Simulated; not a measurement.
# Mn_B (0) in a 96-atom cell of B (R-3m), part 2 of 2

How does the lattice of B (R-3m) respond to Mn_B at charge 0, and which states lie at the filling edge? The model is a cell of 96 host atoms with 1 B taken out and 1 Mn put in.

Plane-wave PAW DFT, PBEsol; relaxation and single points of a defect supercell.

So far: Set-up; Relaxation, PBEsol.

### 3. Single point on the relaxed structure

Level of this step: plane-wave PAW DFT, PBEsol; single point of a neutral defect supercell on the structure relaxed with PBEsol.

This run also reports how far each state near the gap is spread, and the spin density at the nuclei.

The input, q0_M2.point/input.yaml:

```yaml
crystal:
  checkpoint: "../q0_M2.relax.run"
  host: checkpoint
basis:
  ecutwfc: 420
  xc_grid: 2
hamiltonian:
  xc: pbesol
kpoints:
  mp_grid: { grid: [1, 1, 1] }
magnetization:
  spin_polarized: true
  initial_magnetization: 2
  spin_locking: { lock_magnetization: hard }
scf:
  occupations: { method: fermi_dirac, width: 0.01 }
  max_iter: 60
output:
  forces: true
  eigenvalues: true
  charged_corrections:
    epsilon: [10.4, 10.4, 7.74]
    static_epsilon: [10.57, 10.57, 7.78]
    defect_position: [0.504985, 0.504985, 0.327143]
  eigenstates: { localisation: true }
  populations: true
  efg: {}
  band_densities: [{ bands: [v1, v1] }, { bands: [c1, c1] }]
  write_density: true
  write_potential: true
  volumetric_format: npy
  elf: true
checkpoint:
  read: "../q0_M2.relax.run"
  write: "../q0_M2.point.run"
  compress: false
  write_wavefunctions: false
  write_every: 100000
```

Started as:

```bash
$ dft run input.yaml --threads 4 --pin off --max-ram 6594MiB --backend cpu --events-out ev --progress --plain --runs-dir out
```

Numbers of over 12 decimals in the logs are rounded to 6 here.

Log:

```text
[...]
crystal.checkpoint: the structure is that of <dir>, a `relax` run, at its step 14: its result, under pbesol at a charge of 0 e; 96 atoms read, 0 with a starting moment; crystal.structure_sha256 for this input is
[...]
Crystal: 96 atoms, lattice volume = 686.459 Å³
Basis set: ecut = 420 eV, 13449 PW (Γ), exchange–correlation on 144×144×144 points (8 copies of the dense FFT grid, shifted against one another)
Bands: 247, of which v1, the nominal top of the filled ones, is band 150 counted from 1 (149 counted from 0)
Symmetry: 1 space group operations
[...]
k-points: 1
[...]
Stability of the state it starts from, as read at its close in the collinear treatment: not read negative (Ritz values of 1 − χ₀K, real part plus size of imaginary part, from 0.68 to 1.4, by its mixing steps under no symmetry); [...]
Starting moments: Σ|m| = 2 μB on 96 of 96 sites; this step starts from the density that it was given
[...]
iter 1 solved again at ethr=1.08e-12 eV; its pass at ethr=3.10e-3 eV (dr2=3.24e-9 eV) is discarded
[...]
SCF iter   2: F=-18367.268946 eV  HF=-18367.268946 eV  |F-HF|=1.24e-9  |Δ(HF+E_count)|=  1.24e-10  Δρ=5.17e-7 (↑5.17e-7 ↓3.17e-7)  dr2=1.79e-9  dr2_m=8.63e-10  M=2.000 μB ∫|m|=2.451 μB  ethr=1.06e-12  ⟨swp⟩=6.0  Hψ=1695  notcnv=0
SCF 1 converged in 2 iterations: F = -18367.268946 eV  dr2 = 1.79e-9
[...]
SCF converged after 2 iterations
Magnetization: 2.0000 μB (151.0000 up, 149.0000 down)
Absolute magnetization: 2.4627 μB (∫|ρ↑−ρ↓|, with the PAW one-centre terms)
[...]
Per-site moments (μB) at R_I (Å): [(0.00351625, 0.691336), (-0.000461477, 0.694816), (0.000777285, 0.690402), [... 93 left out ...]
Free energy (F): -18367.268946 eV
[...]
Internal energy: -18367.268946 eV  (E = F + TS)
E sigma→0 (E₀):  -18367.268946 eV
Fermi energy:    10.199514 (↑ 10.511920, ↓ 9.853382) eV
[...]
--- Forces (eV/Å), atoms counted from 1 ---
  atom   1  B      0.00065167     0.00293194     0.00238665
  atom   2  B     -0.00056908     0.00001047     0.00167307
  [... 1 atom left out ...]
  atom   4  B      0.00060623     0.00196461    -0.00179216
  [... 1 atom left out ...]
  atom   6  B     -0.00330344     0.00387423     0.00286174
  [... 17 atoms left out ...]
  atom  24  B     -0.00028778     0.00366420    -0.00019970
  [... 10 atoms left out ...]
  atom  35  B      0.00044590    -0.00323336     0.00080281
  [... 3 atoms left out ...]
  atom  39  B      0.00109585    -0.00437702     0.00325614
  [... 5 atoms left out ...]
  atom  45  B      0.00013245     0.00164346    -0.00333118
  [... 12 atoms left out ...]
  atom  58  B      0.00416141    -0.00423161     0.00234460
  [... 2 atoms left out ...]
  atom  61  B     -0.00174082    -0.00363008     0.00366433
  [... 12 atoms left out ...]
  atom  74  Mn     0.00817456     0.00101340     0.00188765
  [... 5 atoms left out ...]
  atom  80  B     -0.01047426    -0.00283557     0.00041464
  [... 16 atoms left out ...]
  max |Σ_I F_I| component: 6.20e-6 eV/Å
--- PAW observables at the nuclei: V_zz in 10²¹ V/m², potentials from the cell's mean, atoms counted from 1 ---
  [... 6 lines on atoms farther from the defect left out ...]
  atom   4  B  V_zz =    -1.210327   η = 0.1351   by run symmetry: allowed
            electrostatic potential = -326.582380 V   contact ρ = 481.659012 e/Å³   contact ρ_s (e/Å³): all electrons -0.003716, valence -0.002663
  [... 2 lines on atoms farther from the defect left out ...]
  atom   6  B  V_zz =    -1.017914   η = 0.7872   by run symmetry: allowed
[...]
atom  24  B  V_zz =    +1.125854   η = 0.4392   by run symmetry: allowed
[...]
atom  35  B  V_zz =    +0.892441   η = 0.5407   by run symmetry: allowed
[...]
atom  39  B  V_zz =    -1.346975   η = 0.9972   by run symmetry: allowed
[...]
atom  45  B  V_zz =    +0.865815   η = 0.8472   by run symmetry: allowed
[...]
atom  58  B  V_zz =    +0.880523   η = 0.9092   by run symmetry: allowed
[...]
atom  61  B  V_zz =    -1.311123   η = 0.8195   by run symmetry: allowed
[...]
atom  74  Mn V_zz =   -10.363674   η = 0.4702   by run symmetry: allowed
[...]
atom  80  B  V_zz =    -1.614919   η = 0.5909   by run symmetry: allowed
[...]
--- Band table (eV) ---
[...]
--- Löwdin populations: 96 sites ---
  site symbol       q [e]    m [muB]
     0      B      3.0422     0.0061
     1      B      3.0142    -0.0018
  [... 1 atom left out ...]
     3      B      3.0191     0.0030
  [... 1 atom left out ...]
     5      B      3.0436    -0.0331
  [... 17 atoms left out ...]
    23      B      2.9021     0.0144
  [... 10 atoms left out ...]
    34      B      3.0393     0.0070
  [... 3 atoms left out ...]
    38      B      3.0912    -0.0147
  [... 5 atoms left out ...]
    44      B      2.9322     0.0242
  [... 12 atoms left out ...]
    57      B      3.0506    -0.0047
  [... 2 atoms left out ...]
    60      B      3.1018    -0.0054
  [... 12 atoms left out ...]
    73     Mn     14.2646     1.4790
  [... 5 atoms left out ...]
    79      B      2.9843     0.0430
  [... 16 atoms left out ...]
  spilling = 0.006073 (of n_electrons = 300.000000)
--- Band densities, each state counted as filled ---
  window                                       electrons  max residual (eV)  cut levels
  bands: [v1, v1]                    1.000000 + 1.000000             2.5e-5           0
  bands: [c1, c1]                    1.000000 + 1.000000             1.9e-5           0
```

Wall time 16 s (4 threads of Arm Neoverse V2, shared host); peak memory 1.3 GiB; 60 s of CPU time.

States next to the filling edge at the first k-point, on the run's own zero (eigenstates.tsv). The participation number counts the atoms that a state is spread over, of 96; bands count from 0.

```csv
spin,band,energy (eV),occupation,participation,largest share on,share
down,143,8.790,1.00,37.7,B63,0.06
down,144,8.839,1.00,30.0,Mn74,0.13
down,145,8.909,1.00,39.7,B52,0.05
down,146,9.059,1.00,74.8,Mn74,0.03
down,147,9.392,1.00,63.0,Mn74,0.06
down,148,9.565,1.00,4.7,Mn74,0.45
down,149,10.142,0.00,5.8,Mn74,0.41
down,150,10.751,0.00,24.4,Mn74,0.18
down,151,10.835,0.00,65.1,Mn74,0.07
down,152,11.021,0.00,51.0,Mn74,0.09
down,153,11.107,0.00,36.9,Mn74,0.13
up,145,8.841,1.00,14.5,Mn74,0.24
up,146,8.899,1.00,39.7,Mn74,0.06
up,147,9.055,1.00,11.2,Mn74,0.29
up,148,9.070,1.00,18.8,Mn74,0.21
up,149,9.410,1.00,57.0,Mn74,0.07
up,150,10.257,1.00,13.1,Mn74,0.26
up,151,10.767,0.00,64.5,Mn74,0.07
up,152,10.869,0.00,34.7,Mn74,0.14
up,153,10.963,0.00,71.3,Mn74,0.05
up,154,11.146,0.00,47.4,Mn74,0.10
up,155,11.175,0.00,66.8,Mn74,0.05
```

Under PBEsol at the zone centre alone, the highest filled state is spin up, spread over 13 of 96 atoms, and the lowest empty one, 0.11 eV below it, is spin down, spread over 6 of 96 atoms.

Löwdin populations of the atoms near the centre, and their excess over far atoms of the same element, which can also hold differences between inequivalent host sites (the log counts sites from 0):

```csv
atom,distance from the centre (Å),electrons,excess
Mn74,0.91,14.265,-
B39,1.54,3.091,0.104
B61,1.59,3.102,0.115
B35,1.84,3.039,0.052
B6,1.89,3.044,0.057
B58,1.93,3.051,0.064
B80,2.12,2.984,-0.003
B24,2.75,2.902,-0.085
```

The largest moments in the atoms' spheres: Mn74 1.22, B75 0.01, B52 0.01, B6 -0.01, B45 0.01, B62 0.01 μB.

Contact couplings A = (2/3) μ0 ge μB gN μN ρs / (2S h), for each element's most abundant magnetic isotope:

```csv
atom,isotope,distance from the centre (Å),contact spin density (e/Å³),A (MHz)
Mn74,55Mn,0.91,-0.815,-66.8
B6,11B,1.89,-0.185,-19.6
B92,11B,4.27,0.0876,9.3
B12,11B,3.29,0.0594,6.3
B24,11B,2.75,0.0511,5.4
B23,11B,4.62,0.0439,4.7
B47,11B,4.36,0.0431,4.6
B58,11B,1.93,-0.0421,-4.5
B35,11B,1.84,0.0409,4.3
B70,11B,4.35,0.0393,4.2
```

Spin density in the ac plane at fractional y = 0.505, through the centre, with atoms of B and Mn within 0.45 Å of it.

Ten even steps from '_' (0.0 e/Å³) to '@' (1.3 e/Å³), each cell a mean:
```
________________________________________________________
________________________________________________________
________________________________________________________
________________________________________________________
________________________________________________________
________________________________________________________
________________________________________________________
________________________________________________________
________________________________________________________
________________________________________________________
________________________________________________________
________________________________________________________
________________________________________________________
________________________________________________________
________________________________________________________
________________________________________________________
____________________________..::::..____________________
____________________________..++@@--..__________________
______________________________..%%##..__________________
________________________________..::..__________________
________________________________________________________
________________________________________________________
________________________________________________________
________________________________________________________
```
Columns run along a (10.1 Å), rows up along c (10.1 Å). Atoms in or near the plane, at fractional coordinates: B at (0.18, 0.49), B at (0.47, 0.17), B at (0.17, 0.99), B at (0.49, 0.68), B at (0.00, 0.33), B at (0.32, 0.00), B at (0.00, 0.83), B at (0.34, 0.48), B at (0.67, 0.51), B at (0.99, 0.17), B at (0.66, 0.00), B at (0.00, 0.67), Mn at (0.58, 0.23), B at (0.82, 0.01) and more.

ELF in the ac plane at fractional y = 0.505, through the centre, with atoms of B and Mn within 0.45 Å of it. It is the smooth field of the valence electrons, not physical close to the nuclei.

Values, 13 rows by 16 columns, each cell a mean:
```
0.14 0.34 0.37 0.44 0.85 0.35 0.58 0.37 0.15 0.36 0.43 0.49 0.78 0.42 0.61 0.37
0.33 0.62 0.77 0.68 0.40 0.29 0.54 0.38 0.33 0.63 0.78 0.68 0.33 0.26 0.54 0.33
0.34 0.63 0.73 0.55 0.19 0.13 0.52 0.67 0.33 0.62 0.73 0.52 0.18 0.14 0.50 0.68
0.80 0.61 0.27 0.21 0.36 0.56 0.60 0.52 0.78 0.59 0.24 0.18 0.37 0.60 0.62 0.52
0.22 0.52 0.18 0.15 0.57 0.82 0.74 0.34 0.27 0.53 0.22 0.26 0.60 0.80 0.73 0.37
0.40 0.70 0.48 0.60 0.55 0.63 0.53 0.26 0.41 0.69 0.43 0.78 0.55 0.50 0.46 0.23
0.10 0.35 0.18 0.49 0.86 0.17 0.34 0.22 0.09 0.32 0.21 0.47 0.81 0.18 0.40 0.21
0.29 0.44 0.67 0.52 0.71 0.56 0.45 0.49 0.20 0.33 0.67 0.64 0.56 0.43 0.66 0.53
0.18 0.70 0.79 0.66 0.26 0.18 0.34 0.30 0.20 0.31 0.61 0.64 0.27 0.10 0.43 0.36
0.74 0.57 0.50 0.33 0.23 0.35 0.51 0.59 0.43 0.65 0.38 0.32 0.26 0.32 0.53 0.84
0.46 0.54 0.12 0.18 0.53 0.75 0.64 0.25 0.50 0.42 0.38 0.18 0.48 0.72 0.73 0.25
0.41 0.62 0.34 0.44 0.66 0.75 0.57 0.35 0.51 0.54 0.37 0.48 0.58 0.70 0.56 0.38
0.25 0.54 0.29 0.79 0.52 0.26 0.33 0.14 0.32 0.50 0.24 0.80 0.51 0.19 0.35 0.11
```
Columns run along a (10.1 Å), rows up along c (10.1 Å). Atoms in or near the plane, at fractional coordinates: B at (0.18, 0.49), B at (0.47, 0.17), B at (0.17, 0.99), B at (0.49, 0.68), B at (0.00, 0.33), B at (0.32, 0.00), B at (0.00, 0.83), B at (0.34, 0.48), B at (0.67, 0.51), B at (0.99, 0.17), B at (0.66, 0.00), B at (0.00, 0.67), Mn at (0.58, 0.23), B at (0.82, 0.01) and more.

Valence density in the ac plane at fractional y = 0.505, through the centre, with atoms of B and Mn within 0.45 Å of it. It is the smooth field of the valence electrons, not physical close to the nuclei.

Ten steps, logarithmic in the rise over the least value, from '_' (0 e/Å³) to '@' (11 e/Å³), each cell a mean:
```
....::------======--====::......::==----======--====--..
::::::--====----------====--::::::--====----::----==----
--------==----::....::--====------====--::......::--====
--========--::..____..::------========--::..____..::----
------------::..______::--==------------::..______::--==
====--::::::::........::--======--::::::::........::--==
====::........::::::::----======::..____..::::::------==
----::..______::------====------::..____..::----======--
--==--::______::--========----==--::......::--==========
--====--::....::----==--------====----::::----====------
::--====----------------::..::--====--======--====--::..
..::--==----======------::..__..--==----======------::..
....::------======--------..__..::--==--======--====--::
::::::--====--------------::....::--====----::----====--
--------==----::::::::::::::::::::--------::....::--====
--========--::..____....::::--------------..____..::----
------------::..______..::::==####++----::..______::--==
====--::::::::........::----++%%@@%%++--::::......::--==
====::........::::--------====**@@@@##==::::::--------==
----::..____..::----====----====**##**==::::------====--
--==--..____..::--========--====--------::----====--==--
--====--::::::----==--------====--------------==----::--
::--====------======--::::::::--====--======--==--::....
..::--==--======--------......::--==--======--::----..__
```
Columns run along a (10.1 Å), rows up along c (10.1 Å). Atoms in or near the plane, at fractional coordinates: B at (0.18, 0.49), B at (0.47, 0.17), B at (0.17, 0.99), B at (0.49, 0.68), B at (0.00, 0.33), B at (0.32, 0.00), B at (0.00, 0.83), B at (0.34, 0.48), B at (0.67, 0.51), B at (0.99, 0.17), B at (0.66, 0.00), B at (0.00, 0.67), Mn at (0.58, 0.23), B at (0.82, 0.01) and more.

From the caveats of place-levels on the PBEsol run of this state at the zone centre alone, each cut to its opening words:

- charge 0 (2 μB): its only k-point is the zone centre, where a defect's energies can be off by tenths of an eV or more
- charge 0 (2 μB): its displacements don't fall off away from the defect: farther atoms stand 0.03 Å off the host's places
- charge 0 (2 μB): its moments are held at its close (magnetization.spin_locking), by a field of 0.057 eV a Bohr magneton, and its energy and levels are of the state that this [...]
- charge 0 (2 μB): flagged: stability check not made

### 4. Summary of results

```
charge                                                                 : 0
total moment                                                           : 2.00 μB, locked in the input
energy gained in the first finished relaxation of this state as set up : 7.47 eV, from the randomly displaced start
largest displacement from the ideal sites                              : 0.91 Å
neighbours of Mn74                                                     : B 1.88, B 1.92, B 2.01, B 2.14, B 2.24, B 2.25 Å
move of Mn74 off its site                                              : 0.91 Å
highest filled state at the first k-point                              : spin up, spread over 13 of 96 atoms
lowest empty state at the first k-point                                : 0.11 eV below it, spin down, spread over 6 of 96 atoms
largest moment in an atom's sphere                                     : 1.22 μB on Mn74
largest contact hyperfine coupling                                     : -67 MHz (55Mn, Mn74)
```

What this shows: At charge 0 the cell relaxes by 7.47 eV from its start (a figure that depends in part on that start) in its first finished relaxation; after the last one (PBEsol) atoms stand up to 0.91 Å from the ideal sites; at the first k-point the highest filled state is spread over 13 of 96 atoms and the lowest empty one lies 0.11 eV below it. place-levels (PBEsol) holds charge 0 at 2 μB (lowest) and 0 μB (0.68 eV over the lowest). The energy fell by 7.470 eV from the randomly displaced start; against the sites as typed, Mn74 ends farthest off, by 0.91 Å, once the mean shift is taken out. Mn74 ends 0.91 Å from where it was put, so the defect's name tells the start alone. Limits: sampling at the zone centre alone can move energies of charged and open-shell states by tenths of an eV or more in cells of this size; PBEsol makes the gap too small and tends to spread out bound carriers.

[Logs are printed without paths, hosts, clocks, repeated set-up lines and the standing remarks that a program may print on its own settings, such as how far it seeks lower states.]

[Hosts, paths, dates, database ids (printed as entryN), source tags and the programs' standing remarks are cut or masked in the printed files.]

[A defect's name tells the site on which it was built; relaxed atoms can leave that site.]

[For some hosts the program warned that the k-mesh of the response run may be too coarse for force constants and the static dielectric constant; such warnings are not shown here.]
